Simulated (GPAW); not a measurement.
# Optical response of CsI

Aim: the dielectric function of CsI, and the optical constants that follow from it.

Method: DFT, PBE, plane-wave PAW (GPAW data sets), scalar-relativistic, RPA, optical limit, in GPAW 26.7.0.

This is a report of a sequence of runs, with most program output left out.

### Step 1. The starting structure

It takes space group Pm-3m (No. 221, cubic). The conventional cell has a = 4.567 Å, b = 4.567 Å, c = 4.567 Å, α = 90.00°, β = 90.00°, γ = 90.00°. Nearest to Cs lie 8 I at 3.95 Å. Nearest to I lie 8 Cs at 3.95 Å. Farther neighbours and most contacts between anions are not listed.

### Step 2. Ground state

First the ground state: is it a metal or has it a gap?

This step: DFT, PBE, plane-wave PAW (GPAW data sets), scalar-relativistic, ground state (GPAW 26.7.0).

gs.py reads:

```python
from ase import Atoms
from ase.dft.bandgap import bandgap
from gpaw import GPAW, PW, FermiDirac

atoms = Atoms(['Cs', 'I'],
              cell=[[4.566700000000, 0.000000000000, 0.000000000000],
                    [0.000000000000, 4.566700000000, 0.000000000000],
                    [0.000000000000, 0.000000000000, 4.566700000000]],
              scaled_positions=[[0.000000000000, 0.000000000000, 0.000000000000],
                                [0.500000000000, 0.500000000000, 0.500000000000]],
              pbc=[True, True, True])
atoms.calc = GPAW(mode=PW(500), xc='PBE', kpts={'size': (5, 5, 5), 'gamma': True},
                  occupations=FermiDirac(0.05), maxiter=150, txt='gs.txt')
print('energy (eV)', atoms.get_potential_energy())
print('Fermi level (eV)', atoms.calc.get_fermi_level())
print('valence electrons', atoms.calc.get_number_of_electrons())
print('gap (eV)', bandgap(atoms.calc, output=None)[0])
print('direct gap (eV)', bandgap(atoms.calc, direct=True, output=None)[0])
atoms.calc.write('gs.gpw')
```

Command:

```sh
> OMP_NUM_THREADS=1 python gs.py
```

Wall time 4.6 s (1 thread of Arm Neoverse V1, shared host); peak memory 0.14 GiB.

Read-outs, printed or worked out from the files:

* energy: -5.394 eV
* Fermi energy: 4.261 eV
* gap on the k-mesh: 3.938 eV
* direct gap on the mesh: 3.981 eV
* electrons: 16

There is a gap, 3.94 eV on this mesh (points off the mesh can give less), so no carriers' term is needed.

### Step 3. Bands for the response

At the fixed density, many empty bands are solved on the mesh of the response, since the spectrum sums over them.

This step: DFT, PBE, plane-wave PAW (GPAW data sets), scalar-relativistic, bands at fixed density (GPAW 26.7.0).

nscf.py reads:

```python
from ase.dft.bandgap import bandgap
from gpaw import GPAW, FermiDirac

calc = GPAW('gs.gpw').fixed_density(kpts={'size': (8, 8, 8), 'gamma': True}, nbands=59, convergence={'bands': 53},
                                    occupations=FermiDirac(0.001), txt='nscf.txt')
print('gap (eV)', bandgap(calc, output=None)[0])
print('direct gap (eV)', bandgap(calc, direct=True, output=None)[0])
print('top band over the Fermi level (eV)', min(calc.get_eigenvalues(kpt=k)[52] for k in range(len(calc.get_ibz_k_points()))) - calc.get_fermi_level())
calc.write('full.gpw', mode='all')
```

Command:

```sh
> OMP_NUM_THREADS=1 python nscf.py
```

Wall time 2 min (1 thread); peak memory 0.24 GiB.

Numbers from this step:

* gap on the k-mesh: 3.893 eV

### Step 4. Dielectric function, RPA

Local fields let the induced charge screen the field inside the cell, which as a rule lowers ε, most along directions where the density is uneven.

This step: DFT, PBE, plane-wave PAW (GPAW data sets), scalar-relativistic, RPA, optical limit (GPAW 26.7.0).

df.py reads:

```python
from gpaw.response.df import DielectricFunction

df = DielectricFunction('full.gpw', frequencies={'type': 'nonlinear', 'domega0': 0.03, 'omega2': 8},
                        ecut=60,
                        eta=0.1,
                        nbands=53,
                        txt='df.txt')
for direction in ['x']:
    df.get_dielectric_function(xc='RPA', direction=direction, filename=f'df_{direction}.csv')
```

Command:

```sh
> OMP_NUM_THREADS=1 python df.py
```

The job ended after 14 s (1 thread; peak memory 0.4 GiB).

Read-outs, printed or worked out from the files:

- electronic dielectric constant ε∞, mean over x, y and z (by symmetry where fewer were run): 3.048
- main peak of Im epsilon, first axis: 5.998 eV

Some rows of df_x.csv (energy; Re and Im without local fields; Re and Im with them):

```text
0.000000, 3.695126, -0.000000, 3.048056, -0.000000
0.555532, 3.712192, 0.006204, 3.059974, 0.004332
1.143969, 3.769593, 0.013534, 3.100016, 0.009432
1.768324, 3.883137, 0.023395, 3.179022, 0.016253
2.431988, 4.085700, 0.039057, 3.319399, 0.027005
3.138794, 4.458722, 0.071290, 3.576681, 0.049118
3.893091, 5.330546, 0.268446, 4.182695, 0.201875
4.699832, 6.445359, 1.397597, 4.773546, 0.963643
5.564682, 6.468887, 6.197092, 5.262091, 3.440206
6.494155, 1.909627, 5.489615, 2.217199, 3.635763
7.495775, -0.039976, 6.404704, 2.715326, 3.927194
8.578281, 0.091746, 1.448223, -0.217393, 1.755994
9.751884, 1.290130, 1.339363, 0.961888, 0.991995
11.028587, 1.390035, 1.835465, 1.565201, 1.428253
12.422601, 0.770669, 2.655346, 0.895089, 1.930212
13.950874, 0.146725, 2.097222, 0.516455, 1.175971
15.633783, -1.011711, 1.201216, 0.793686, 1.371333
17.496047, -0.258840, 0.917407, 0.573075, 0.752927
19.567954, 0.044811, 0.286669, 0.163304, 0.700474
```

The Im ε, E ∥ x has structure finer than the step of the table below, so its rows give means over 0.5 eV, whole bins alone (the curve runs from 0 to 21.9 eV). Peaks (eV: height): 6.02: 5.11, 7.61: 4.57, 11.63: 1.94, 15.83: 1.65.

Values under the direct gap are tails of Lorentzian lines. Im ε, E ∥ x against photon energy; means over each step:

| photon energy (eV) | Im ε, E ∥ x |
| --- | --- |
| 0.5 | 0.00390 |
| 1.0 | 0.00813 |
| 1.5 | 0.0131 |
| 2.0 | 0.0195 |
| 2.5 | 0.0287 |
| 3.0 | 0.0437 |
| 3.5 | 0.0781 |
| 4.0 | 0.266 |
| 4.5 | 0.856 |
| 5.0 | 1.69 |
| 5.5 | 3.29 |
| 6.0 | 4.26 |
| 6.5 | 3.53 |
| 7.0 | 2.77 |
| 7.5 | 3.71 |
| 8.0 | 3.53 |
| 8.5 | 1.94 |
| 9.0 | 1.39 |
| 9.5 | 0.997 |
| 10.0 | 0.929 |
| 10.5 | 1.23 |
| 11.0 | 1.43 |
| 11.5 | 1.83 |
| 12.0 | 1.72 |
| 12.5 | 1.83 |
| 13.0 | 1.36 |
| 13.5 | 1.45 |
| 14.0 | 1.18 |
| 14.5 | 1.30 |
| 15.0 | 1.20 |
| 15.5 | 1.21 |
| 16.0 | 1.26 |
| 16.5 | 0.679 |
| 17.0 | 0.691 |
| 17.5 | 0.778 |
| 18.0 | 0.752 |
| 18.5 | 0.966 |
| 19.0 | 0.894 |
| 19.5 | 0.739 |
| 20.0 | 0.577 |
| 20.5 | 0.457 |
| 21.0 | 0.402 |
| 21.5 | 0.390 |

Re ε, E ∥ x against photon energy:

photon energy (eV), Re ε, E ∥ x and a bar from the least value:
```
        0       3.05 #################
        1       3.09 ##################
        2       3.22 ##################
        3       3.51 ####################
        4       4.24 ########################
        5       5.34 ##############################
        6       3.04 #################
        7       1.85 ###########
        8       0.49 ###
        9       0.20 ##
       10       1.13 #######
       11       1.54 #########
       12       1.04 ######
       13       0.55 ####
       14       0.54 ####
       15       0.44 ###
       16      -0.11 
       17       0.63 ####
       18       0.59 ####
       19       0.35 ###
       20       0.38 ###
       21       0.45 ###
```

The loss function −Im 1/ε at q → 0, E ∥ x has structure finer than the step of the table below, so its rows give means over 0.5 eV, whole bins alone (the curve runs from 0 to 21.9 eV). Peaks (eV: height): 9.28: 0.814, 15.15: 0.776, 16.23: 1.31, 19.69: 1.49, 20.44: 1.59.

Values under the direct gap are tails of Lorentzian lines. The loss function −Im 1/ε at q → 0, E ∥ x by energy loss; means over each step:

energy loss (eV), loss function −Im 1/ε at q → 0, E ∥ x and a bar:
```
      0.5       0.00 
      1.0       0.00 
      1.5       0.00 
      2.0       0.00 
      2.5       0.00 
      3.0       0.00 
      3.5       0.01 
      4.0       0.01 
      4.5       0.04 #
      5.0       0.05 #
      5.5       0.09 ##
      6.0       0.16 ###
      6.5       0.21 #####
      7.0       0.25 ######
      7.5       0.20 ####
      8.0       0.28 ######
      8.5       0.52 ############
      9.0       0.70 ###############
      9.5       0.65 ##############
     10.0       0.44 ##########
     10.5       0.33 #######
     11.0       0.33 #######
     11.5       0.36 ########
     12.0       0.43 ##########
     12.5       0.47 ##########
     13.0       0.61 #############
     13.5       0.57 ############
     14.0       0.68 ###############
     14.5       0.59 #############
     15.0       0.72 ################
     15.5       0.62 ##############
     16.0       0.85 ###################
     16.5       1.22 ###########################
     17.0       0.85 ###################
     17.5       0.82 ##################
     18.0       0.80 #################
     18.5       0.71 ################
     19.0       0.95 #####################
     19.5       1.22 ###########################
     20.0       1.28 ############################
     20.5       1.37 ##############################
     21.0       1.09 ########################
     21.5       0.92 ####################
```

The Im ε, E ∥ x has structure finer than the step of the table below, so its rows give means over 0.5 eV, whole bins alone (the curve runs from 0 to 21.9 eV). Peaks (eV: height): without local fields 5.97: 7.11, 6.49: 5.49, 7.50: 6.40, 13.34: 2.88; with local fields 6.02: 5.11, 7.61: 4.57, 11.63: 1.94, 15.83: 1.65.

Values under the direct gap are tails of Lorentzian lines. Im ε, E ∥ x against photon energy; means over each step:

| photon energy (eV) | without local fields | with local fields |
| --- | --- | --- |
| 0.5 | 0.00558 | 0.00390 |
| 1.0 | 0.0117 | 0.00813 |
| 1.5 | 0.0189 | 0.0131 |
| 2.0 | 0.0282 | 0.0195 |
| 2.5 | 0.0415 | 0.0287 |
| 3.0 | 0.0634 | 0.0437 |
| 3.5 | 0.112 | 0.0781 |
| 4.0 | 0.361 | 0.266 |
| 4.5 | 1.21 | 0.856 |
| 5.0 | 2.78 | 1.69 |
| 5.5 | 5.57 | 3.29 |
| 6.0 | 5.96 | 4.26 |
| 6.5 | 5.14 | 3.53 |
| 7.0 | 4.21 | 2.77 |
| 7.5 | 5.33 | 3.71 |
| 8.0 | 2.70 | 3.53 |
| 8.5 | 1.58 | 1.94 |
| 9.0 | 1.44 | 1.39 |
| 9.5 | 1.30 | 0.997 |
| 10.0 | 1.43 | 0.929 |
| 10.5 | 1.91 | 1.23 |
| 11.0 | 1.82 | 1.43 |
| 11.5 | 1.98 | 1.83 |
| 12.0 | 2.54 | 1.72 |
| 12.5 | 2.57 | 1.83 |
| 13.0 | 2.50 | 1.36 |
| 13.5 | 2.69 | 1.45 |
| 14.0 | 2.21 | 1.18 |
| 14.5 | 2.45 | 1.30 |
| 15.0 | 1.94 | 1.20 |
| 15.5 | 1.42 | 1.21 |
| 16.0 | 0.658 | 1.26 |
| 16.5 | 0.713 | 0.679 |
| 17.0 | 1.14 | 0.691 |
| 17.5 | 0.942 | 0.778 |
| 18.0 | 0.751 | 0.752 |
| 18.5 | 0.469 | 0.966 |
| 19.0 | 0.394 | 0.894 |
| 19.5 | 0.329 | 0.739 |
| 20.0 | 0.323 | 0.577 |
| 20.5 | 0.268 | 0.457 |
| 21.0 | 0.273 | 0.402 |
| 21.5 | 0.252 | 0.390 |

The reflectivity at normal incidence, E ∥ x has structure finer than the step of the table below, so its rows give means over 1 eV, whole bins alone (the curve runs from 0 to 21.9 eV). Peaks (eV: height): 6.0: 24.4, 8.1: 29.9, 12.7: 14.0, 13.8: 11.9, 15.0: 10.5, 16.0: 20.8, 19.6: 12.8.

Table of reflectivity at normal incidence, E ∥ x by photon energy; means over each step:

| photon energy (eV) | reflectivity at normal incidence, E ∥ x (%) |
| --- | --- |
| 1 | 7.56 |
| 2 | 8.11 |
| 3 | 9.32 |
| 4 | 12.2 |
| 5 | 16.6 |
| 6 | 20.4 |
| 7 | 16.1 |
| 8 | 24.5 |
| 9 | 13.3 |
| 10 | 4.63 |
| 11 | 7.38 |
| 12 | 10.5 |
| 13 | 10.6 |
| 14 | 9.07 |
| 15 | 9.03 |
| 16 | 13.7 |
| 17 | 5.90 |
| 18 | 5.14 |
| 19 | 9.20 |
| 20 | 8.96 |
| 21 | 4.99 |

At chosen wavelengths:

| wavelength (nm) | n | k | R (%) | 1/α |
| --- | --- | --- | --- | --- |
| 1550 | 1.75 | 0.002 | 7.5 | 68 µm |
| 1064 | 1.76 | 0.003 | 7.6 | 31 µm |
| 800 | 1.77 | 0.004 | 7.8 | 17 µm |
| 633 | 1.79 | 0.005 | 8.1 | 9.6 µm |
| 532 | 1.81 | 0.007 | 8.4 | 6.1 µm |
| 308 | 2.06 | 0.069 | 12.1 | 355 nm |
| 193 | 1.81 | 0.989 | 18.4 | 16 nm |

Below the direct gap, k and the depth come from the tails of the Lorentzian lines, not from transitions.

Rows near the edge hang on the gap, which this functional as a rule makes too small, and phonon-assisted absorption is left out.

### Step 5. Summary of results

| Quantity | Value |
| --- | --- |
| electronic dielectric constant ε∞, mean over x, y and z (by symmetry where fewer were run) (RPA) | 3.05 |
| main peak of Im epsilon, first axis | 6.00 eV |

In words: At this level (PBE, RPA) CsI has ε∞ = 3.05 and n = 1.75 at 1550 nm, and Im ε peaks at 6.0 eV. On the mesh the gap is 3.89 eV and the least direct gap 3.98 eV, so on this mesh the band edges lie at different points. Local fields change the static value along x from 3.70 to 3.05 (-18 %). Distinct maxima of Im ε, read by a parabola through the highest points, lie at 5.68 eV (4.3), 6.00 eV (5.2), 7.62 eV (4.6) and 8.05 eV (3.8). Excitons and phonon-assisted transitions are missing; PBE gaps are as a rule too small, which pulls the onset down and ε∞ up. Spin-orbit coupling is left out although heavy atoms are present. The sum runs over mesh points, so small or evenly spaced maxima can still be ripples of the mesh.

[Machine, clock and banner lines and Python warnings are left out of the logs.]

[Logs are printed without paths, hosts, clocks, repeated set-up lines and the standing remarks that a program may print on its own settings, such as how far it seeks lower states.]

[Hosts, paths, dates, database ids (printed as entryN), source tags and the programs' standing remarks are cut or masked in the printed files.]
